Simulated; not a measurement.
# VCl2O (model structure) sheet: optical absorption, part 2 of 2

A sheet has no bulk dielectric constant, so the results for VCl2O (model structure) are given per area. The cell was made here by substitution or stacking, whether or not such a phase is known.

DFT, PBE, plane-wave PAW, default files, scalar-relativistic, independent-particle optical response without local fields.

So far: The structure; Relaxation.

## 3. Ground state and bands

The self-consistent density comes first; it also tells whether there is a gap, which decides the occupations and the need for a Drude term.

This step: DFT, PBE, plane-wave PAW, default files, scalar-relativistic, ground state.

The cell differs from the one that the last finished run ended in (c 30.038 → 18.310 Å).

File input.yaml:

```yaml
crystal:
  lattice:
    - [3.4857309791, 0.0, 0.0]
    - [0.0, 3.601364572, 0.0]
    - [0.0, 0.0, 18.31]
  atoms:
    - { symbol: V, position: [0.0, 0.5, 0.5], spin: 2.0 }
    - { symbol: Cl, position: [0.4999999947, 0.5, 0.4096972822] }
    - { symbol: Cl, position: [0.5000000053, 0.5, 0.5903027178] }
    - { symbol: O, position: [0.0, 0.0, 0.5] }
magnetization:
  spin_polarized: true
kpoints:
  mp_grid: { grid: [8, 7, 1] }
  band_path:
    path:
      - [0.0, 0.0, 0.0]
      - [0.5, 0.0, 0.0]
      - [0.5, 0.5, 0.0]
      - [0.0, 0.5, 0.0]
      - [0.0, 0.0, 0.0]
      - [0.5, 0.5, 0.0]
    npoints: 12
scf:
  occupations: { method: fermi_dirac, width: 0.05 }
  n_extra_bands: 9
hamiltonian:
  xc: pbe
  pseudopotentials: { kind: paw }
output:
  forces: true
  stress: true
  populations: true
  write_bands: true
  write_density: true
  write_potential: true
  elf: true
  volumetric_format: npy
```

The run is started by

```
$ dft run input.yaml --threads 4 --pin off --max-ram 8192MiB --backend cpu --events-out ev --progress --plain --runs-dir out
```

Numbers of over 12 decimals in the logs are rounded to 6 here.

Log:

```text
[...]
Crystal: 4 atoms, lattice volume = 229.853 Å³
Basis set: ecut = 420 eV, 4483 PW (Γ), exchange–correlation on 48×50×250 points (8 copies of the dense FFT grid, shifted against one another)
Bands: 26, of which v1, the nominal top of the filled ones, is band 17 counted from 1 (16 counted from 0)
Symmetry: 8 space group operations
[...]
k-points: 20 of 56
[...]
Starting moments: Σ|m| = 2 μB on 1 of 4 sites
[...]
SCF iter   1: F=—  HF=-5646.325701 eV  |F-HF|=—  |Δ(HF+E_count)|=         —  Δρ=4.58e-2 (↑4.58e-2 ↓3.08e-2)  dr2=1.21e1  dr2_m=6.55e-1  M=1.000 μB ∫|m|=1.124 μB  β_m=0.30  ethr=3.10e-3  ⟨swp⟩=7.8  Hψ=5685  notcnv=0  defer=12
[...]
SCF iter  12: F=-5642.770804 eV  HF=-5642.770804 eV  |F-HF|=9.91e-9  |Δ(HF+E_count)|=   1.62e-8  Δρ=1.31e-6 (↑1.31e-6 ↓8.23e-7)  dr2=1.17e-8  dr2_m=1.66e-10  M=1.000 μB ∫|m|=1.319 μB  ethr=2.28e-10  ⟨swp⟩=16.1  Hψ=8115  notcnv=0
SCF 1 converged in 12 iterations: F = -5642.770804 eV  dr2 = 1.17e-8
[...]
WARN: The output density's exchange-correlation potential varies sharply where the density is thin. Do not read a vacuum level from v_tot or v_xc, or from such a field of the output density. On a cell that repeats whose density bears no net charge and no dipole along the vacuum's axis use v_es (v_loc + v_h of the components); under efield.dipole_correction with no amplitude use v_es + v_field, which holds any externa [...]
NSCF: frozen V_eff on 61 k-points
SCF converged after 12 iterations
Magnetization: 1.0000 μB (17.0000 up, 16.0000 down)
Absolute magnetization: 1.3181 μB (∫|ρ↑−ρ↓|, with the PAW one-centre terms)
[...]
Per-site moments (μB) at R_I (Å): [(0.782687, 0.742781442975), (-0.00959954, 0.990984), (-0.00959954, 0.990984), (-0.098501, 0.742781442975)]
Free energy (F): -5642.770804 eV
[...]
Internal energy: -5642.756099 eV  (E = F + TS)
E sigma→0 (E₀):  -5642.763452 eV
Entropy (-TS):   -0.014705 eV (-3.676 meV/atom)
Fermi energy:    -2.685213 eV
[...]
--- Forces (eV/Å), atoms counted from 1 ---
  atom   1  V     -0.00000000     0.00000000     0.00000000
  atom   2  Cl    -0.00000000    -0.00000000    -0.00057353
  atom   3  Cl    -0.00000000     0.00000000     0.00057353
  atom   4  O      0.00000000     0.00000000     0.00000000
  max |Σ_I F_I| component: 5.13e-30 eV/Å
--- Stress (GPa, compression-positive) ---
        0.000257      -0.000000       0.000000
       -0.000000       0.009740       0.000000
        0.000000       0.000000       0.001685
  P = ⅓ Tr σ = 0.0039 GPa (0.039 kbar)
--- Band table (eV; the first three rows and the last of 40) ---
  k-point 0 ↑: bands = [... 13 lower, -4.6050, -4.0791, -3.9626, -3.4021, -2.8286, -2.1298, -0.4884, -0.4859, ... 5 higher]
  k-point 1 ↑: bands = [... 13 lower, -4.4760, -4.4756, -4.0492, -3.3659, -2.1443, -1.9340, -0.4765, 0.1310, ... 5 higher]
  k-point 2 ↑: bands = [... 13 lower, -5.0838, -4.7837, -4.0735, -3.3239, -1.1705, -1.1142, -0.4548, 1.0301, ... 5 higher]
  k-point 19 ↓: bands = [... 13 lower, -5.7022, -5.2888, -4.3088, -0.6986, 0.0444, 0.0454, 0.1031, 1.9597, ... 5 higher]
--- Löwdin populations: 4 sites ---
  site symbol       q [e]    m [muB]
     0      V     11.8248     1.1427
     1     Cl      7.2531    -0.0135
     2     Cl      7.2531    -0.0135
     3      O      6.5487    -0.1275
  spilling = 0.003644 (of n_electrons = 33.000000)
```

Wall time 6.1 s (4 threads of Intel Xeon Platinum 8488C (Sapphire Rapids), shared host); peak memory 0.74 GiB.

Numbers from this step:

```
free energy            : -5642.7708 eV
Fermi energy           : -2.685 eV
magnetization          : 1.0000 μB
absolute magnetization : 1.318 μB
site moments           : 0.7827, -0.009600, -0.009600, -0.09850 μB
electrons              : 33
symmetry operations    : 8
gap on the path        : 0 eV
```

There are states at the Fermi level within the smearing, so the occupations stay smeared and the carriers get a Drude term.

Both spins together. The electronic bands at the labelled points (eV, zero at the Fermi level; # counts the bands kept):

```csv
point,#16,#17,#18,#19,#20,#21,#22,#23
Γ,-1.39,-1.32,-1.28,-0.72,-0.14,0.56,0.65,1.02
halfway,-1.70,-1.68,-1.57,-0.10,0.22,0.22,0.88,0.90
X,-1.68,-1.39,-1.36,-0.30,-0.14,0.48,0.50,1.09
halfway,-2.04,-1.33,-1.27,-0.11,1.25,1.27,1.85,1.86
S,-2.64,-1.67,-1.64,-0.09,1.99,2.25,2.33,2.37
halfway,-2.20,-2.09,-2.07,-0.10,1.78,1.99,2.30,2.32
Y,-2.17,-1.72,-1.70,-0.61,1.19,2.25,2.32,2.36
halfway,-2.02,-1.40,-1.33,-0.65,1.12,1.29,1.33,1.91
Γ,-1.39,-1.32,-1.28,-0.72,-0.14,0.56,0.65,1.02
halfway,-1.69,-1.58,-1.54,-0.12,1.26,1.29,1.72,1.88
S,-2.64,-1.67,-1.64,-0.09,1.99,2.25,2.33,2.37
```

Spin density in the ca plane at fractional y = 0.500, with atoms of V and Cl within 0.2 Å of it.

Ten even steps from '0' (0.0 e/Å³) to '9' (1.1 e/Å³), each cell a mean:
```
00000000000000000000157210000000000000000000
00000000000000000000013000000000000000000000
00000000000000000000000000000000000000000000
00000000000000000000000000000000000000000000
00000000000000000000000000000000000000000000
00000000000000000000001000000000000000000000
00000000000000000000025000000000000000000000
00000000000000000000379510000000000000000000
```
Atoms in or near the plane, at fractional coordinates: V at (0.50, 0.00), Cl at (0.41, 0.50), Cl at (0.59, 0.50).

ELF in the ca plane at fractional y = 0.500, with atoms of V and Cl within 0.2 Å of it. It is the smooth field of the valence electrons, not physical close to the nuclei.

Values, 5 rows by 16 columns, each cell a mean:
```
0.00 0.00 0.00 0.00 0.01 0.14 0.41 0.41 0.48 0.41 0.19 0.01 0.00 0.00 0.00 0.00
0.00 0.00 0.00 0.00 0.05 0.55 0.80 0.52 0.41 0.80 0.65 0.09 0.00 0.00 0.00 0.00
0.00 0.00 0.00 0.00 0.07 0.66 0.64 0.61 0.49 0.62 0.75 0.13 0.00 0.00 0.00 0.00
0.00 0.00 0.00 0.00 0.03 0.45 0.79 0.45 0.37 0.79 0.56 0.06 0.00 0.00 0.00 0.00
0.00 0.00 0.00 0.00 0.00 0.06 0.23 0.45 0.55 0.23 0.09 0.00 0.00 0.00 0.00 0.00
```
Atoms in or near the plane, at fractional coordinates: V at (0.50, 0.00), Cl at (0.41, 0.50), Cl at (0.59, 0.50).

## 4. Spectrum

The spectrum is a sum over vertical transitions between filled and empty bands at the fixed density, so many empty bands are needed.

This step: DFT, PBE, plane-wave PAW, default files, scalar-relativistic, independent-particle optical response without local fields.

input.yaml, the sections that differ from step 3:

```yaml
kpoints:
  mp_grid: { grid: [10, 10, 1] }
scf:
  occupations: { method: fermi_dirac, width: 0.05 }
output:
  optics:
    e_range: [0, 20]
    de: 0.05
    sigma: 0.15
    drude_damping: 0.1
    nscf_kmesh: { grid: [18, 18, 1] }
    bands: { spectra_wanted_up_to: 20 }
# crystal, magnetization, hamiltonian: as in step 3
```

Log:

```text
[...]
Crystal: 4 atoms, lattice volume = 229.853 Å³
Basis set: ecut = 420 eV, 4483 PW (Γ)
Bands: 22, of which v1, the nominal top of the filled ones, is band 17 counted from 1 (16 counted from 0)
Symmetry: 8 space group operations
[...]
k-points: 36 of 100
[...]
Starting moments: Σ|m| = 2 μB on 1 of 4 sites
[...]
SCF iter   1: F=—  HF=-5646.332403 eV  |F-HF|=—  |Δ(HF+E_count)|=         —  Δρ=4.58e-2 (↑4.58e-2 ↓3.07e-2)  dr2=1.20e1  dr2_m=6.64e-1  M=1.000 μB ∫|m|=1.124 μB  β_m=0.30  ethr=3.10e-3  ⟨swp⟩=7.8  Hψ=8599  notcnv=0
[...]
SCF iter  14: F=-5642.767128 eV  HF=-5642.767128 eV  |F-HF|=7.28e-12  |Δ(HF+E_count)|=  5.46e-12  Δρ=1.60e-8 (↑1.60e-8 ↓1.48e-8)  dr2=2.07e-12  dr2_m=3.58e-14  M=1.000 μB ∫|m|=1.312 μB  ethr=1.00e-12  ⟨swp⟩=6.5  Hψ=5023  notcnv=0
SCF 1 converged in 14 iterations: F = -5642.767128 eV  dr2 = 2.07e-12
[...]
WARN: output.optics: on 14 of the rows wanted, those up to 20.000 eV, the energy-loss function is not bounded in the bands left out, and is left empty along some axis. In full: what the bands over the 93 summed would add to eps1, eps2 and the energy-loss function is held between a lower and an upper bound (6 Lanczos steps). eps1, eps2 and their loss function (loss_summed_bands) are given on every row as the summed ba [...]
SCF converged after 14 iterations
Magnetization: 1.0000 μB (17.0000 up, 16.0000 down)
Absolute magnetization: 1.3112 μB (∫|ρ↑−ρ↓|, with the PAW one-centre terms)
[...]
Per-site moments (μB) at R_I (Å): [(0.780262, 0.742781442975), (-0.00911279, 0.990984), (-0.00911279, 0.990984), (-0.095711, 0.742781442975)]
Free energy (F): -5642.767128 eV
[...]
Internal energy: -5642.754928 eV  (E = F + TS)
E sigma→0 (E₀):  -5642.761028 eV
Entropy (-TS):   -0.012200 eV (-3.050 meV/atom)
Fermi energy:    -2.669800 eV
[...]
--- Band table (eV; the first three rows and the last of 72) ---
  k-point 0 ↑: bands = [... 13 lower, -4.6104, -4.0857, -3.9669, -3.4075, -2.8241, -2.1272, -0.5033, -0.4752, ... 1 higher]
  k-point 1 ↑: bands = [... 13 lower, -4.3293, -4.2517, -4.1969, -3.3845, -2.4376, -2.0467, -0.4705, -0.1598, ... 1 higher]
  k-point 2 ↑: bands = [... 13 lower, -4.8064, -4.6396, -3.9866, -3.3531, -1.7219, -1.6791, -0.4578, 0.5047, ... 1 higher]
  k-point 35 ↓: bands = [... 13 lower, -5.6911, -5.3471, -4.3546, -0.6674, 0.0524, 0.1269, 0.1786, 2.0127, ... 1 higher]
```

The job ended after 1.8 min (4 threads; peak memory 3.7 GiB; 5.6 min of CPU time).

Numbers from this step:

```
absolute magnetization                              : 1.311 μB
site moments                                        : 0.7803, -0.009113, -0.009113, -0.09571 μB
strongest absorbance peak                           : 4.615 eV
peak absorbance                                     : 14.70 %
bands summed                                        : 93
spectra valid up to                                 : 27.34 eV
program's estimate of the k-sum error in Im epsilon : 0.19 %
electrons in the f-sum                              : 21.25
```

The absorbance of the free sheet has structure finer than the step of the table below, so its rows give means over 1 eV, whole bins alone (the curve runs from 0.3 to 20 eV). Peaks (eV: height): E ∥ x 4.6: 14.7, 6.3: 6.43, 9.4: 5.24, 11.2: 11.6, 12.6: 13.7, 16.2: 11.2, 19.4: 5.00; E ∥ y 2.0: 11.3, 6.3: 7.02, 12.1: 16.3, 13.3: 14.5, 15.3: 14.1.

Absorbance of the free sheet against photon energy; means over each step:

```csv
photon energy (eV),E ∥ x (%),E ∥ y (%)
1,0.207,0.427
2,1.63,8.00
3,3.07,7.20
4,6.76,3.51
5,8.78,3.66
6,5.53,6.25
7,5.32,3.30
8,3.34,2.27
9,3.21,2.06
10,4.51,3.76
11,9.75,6.55
12,10.3,14.5
13,12.6,13.2
14,12.3,12.5
15,8.75,11.4
16,8.89,12.8
17,4.80,8.19
18,2.87,4.93
19,3.51,4.11
```

The Im polarisability per area has structure finer than the step of the table below, so its rows give means over 1 eV, whole bins alone (the curve runs from 0.3 to 20 eV). Peaks (eV: height): E ∥ x 3.4: 2.51, 4.6: 5.92, 12.6: 1.99; E ∥ y 2.0: 9.80, 12.1: 2.56.

Table of Im polarisability per area by photon energy; means over each step:

```csv
photon energy (eV),E ∥ x (Å),E ∥ y (Å)
1,0.308,0.716
2,1.27,6.72
3,1.64,4.32
4,2.84,1.44
5,3.19,1.19
6,1.53,1.75
7,1.28,0.775
8,0.685,0.458
9,0.576,0.366
10,0.742,0.612
11,1.55,1.00
12,1.51,2.24
13,1.76,1.84
14,1.58,1.61
15,1.01,1.35
16,0.962,1.45
17,0.470,0.832
18,0.259,0.455
19,0.301,0.355
```

Table of Re polarisability per area by photon energy:

```csv
photon energy (eV),E ∥ x (Å),E ∥ y (Å)
0.5,0.697,-3.46
1.0,2.40,3.39
1.5,3.10,7.48
2.0,2.84,5.68
2.5,2.55,0.425
3.0,2.64,-3.03
3.5,2.16,-1.11
4.0,2.92,-0.504
4.5,1.69,-0.212
5.0,-1.58,0.646
5.5,-0.574,0.617
6.0,0.251,0.0842
6.5,-0.123,-0.759
7.0,-0.441,-0.316
7.5,-0.179,-0.106
8.0,-0.119,0.147
8.5,0.113,0.258
9.0,0.704,0.534
9.5,0.416,0.757
10.0,0.772,0.878
10.5,1.00,1.08
11.0,0.834,1.10
11.5,0.169,1.67
12.0,0.431,0.876
12.5,0.289,-0.215
13.0,-0.217,0.0278
13.5,-0.235,-0.415
14.0,-0.711,-0.341
14.5,-0.906,-0.671
15.0,-0.773,-0.284
15.5,-0.760,-0.588
16.0,-0.524,-0.839
16.5,-1.13,-1.25
17.0,-0.910,-1.05
17.5,-0.758,-1.06
18.0,-0.649,-0.828
18.5,-0.502,-0.818
19.0,-0.398,-0.705
19.5,-0.477,-0.700
20.0,-0.464,-0.639
```

## 5. Summary of results

```json
{"gap on the path": "0 eV", "strongest absorbance peak": "4.62 eV", "peak absorbance": "14.7 %"}
```

At this level (PBE, independent particles) the VCl2O sheet is metallic or nearly so and absorbs 2.0 % of green light at normal incidence (E ∥ x). In the base run the highest peak of the absorbance, the carriers’ rise at the lowest energies apart, is 14.7 % of normally incident light, at 4.62 eV (E ∥ x, up to 20 eV). The carriers' damping of 0.1 eV is typed, not computed; it shapes the response at the lowest energies. The magnetic state comes from one start and need not be the lowest. In the base run the cell is 18.3 Å high, and the in-plane polarisability is (ε − 1) times that height over 4π; a run in another cell uses its own height. Bands touch or overlap by little at this level, so the carriers are few and their weight hangs on smearing, mesh and functional. The Fermi-Dirac width of 0.05 eV acts as an electron temperature of 580 K in the carriers' term. Besides steps told in other documents, this task had 1 run with a known fault of program or setting; those not told in a step above aren't shown.

[Logs are printed without paths, hosts, clocks, repeated set-up lines and the standing remarks that a program may print on its own settings, such as how far it seeks lower states.]

[Hosts, paths, dates, database ids (printed as entryN), source tags and the programs' standing remarks are cut or masked in the printed files.]
